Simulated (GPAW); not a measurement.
Entries from a set of simulations; values are calculated unless marked as measured.

```cif
data_alas
_symmetry_space_group_name_H-M 'F-43m'
_symmetry_Int_Tables_number 216
_cell_length_a 5.6608
_cell_length_b 5.6608
_cell_length_c 5.6608
_cell_angle_alpha 90.000
_cell_angle_beta 90.000
_cell_angle_gamma 90.000
_cell_volume 181.40
loop_
_atom_site_label
_atom_site_type_symbol
_atom_site_symmetry_multiplicity
_atom_site_Wyckoff_symbol
_atom_site_fract_x
_atom_site_fract_y
_atom_site_fract_z
_atom_site_occupancy
As1 As 4 c 0.25000 0.25000 0.25000 1
Al1 Al 4 a 0.00000 0.00000 0.00000 1
_calc_subject 'How AlAs absorbs and reflects light'
_calc_method 'DFT, PBE, plane-wave PAW (GPAW data sets), scalar-relativistic, RPA, optical limit (and 2 further levels or steps)'
_calc_program 'GPAW 26.7.0'
_calc_settings_of_one_run 'response mesh 11×11×11, line width 0.12 eV, local field cutoff 50 eV, cutoff 550 eV, RPA kernel'
_calc_cost '3 runs, 87 s in all on 1 thread of Arm Neoverse V1, shared host (the runs of this entry)'
_calc_notes 'Excitons and phonon-assisted transitions are missing; PBE gaps are as a rule too small, which pulls the onset down and ε∞ up. Distinct maxima of Im ε, read by a parabola through the highest points, lie at 3.07 eV (8.4), 4.25 eV (25), 4.98 eV (15) and 5.46 eV (13).'
_calc_electronic_dielectric_constant_eps_infinity_mean_over_x_y_and_z_by_symmetry_where_fewer_were_run_rpa '8.82'
_calc_main_peak_of_im_epsilon_first_axis '4.25 eV'
```

[Machine, clock and banner lines and Python warnings are left out of the logs.]

[Logs are printed without paths, hosts, clocks, repeated set-up lines and the standing remarks that a program may print on its own settings, such as how far it seeks lower states.]

[Hosts, paths, dates, database ids (printed as entryN), source tags and the programs' standing remarks are cut or masked in the printed files.]
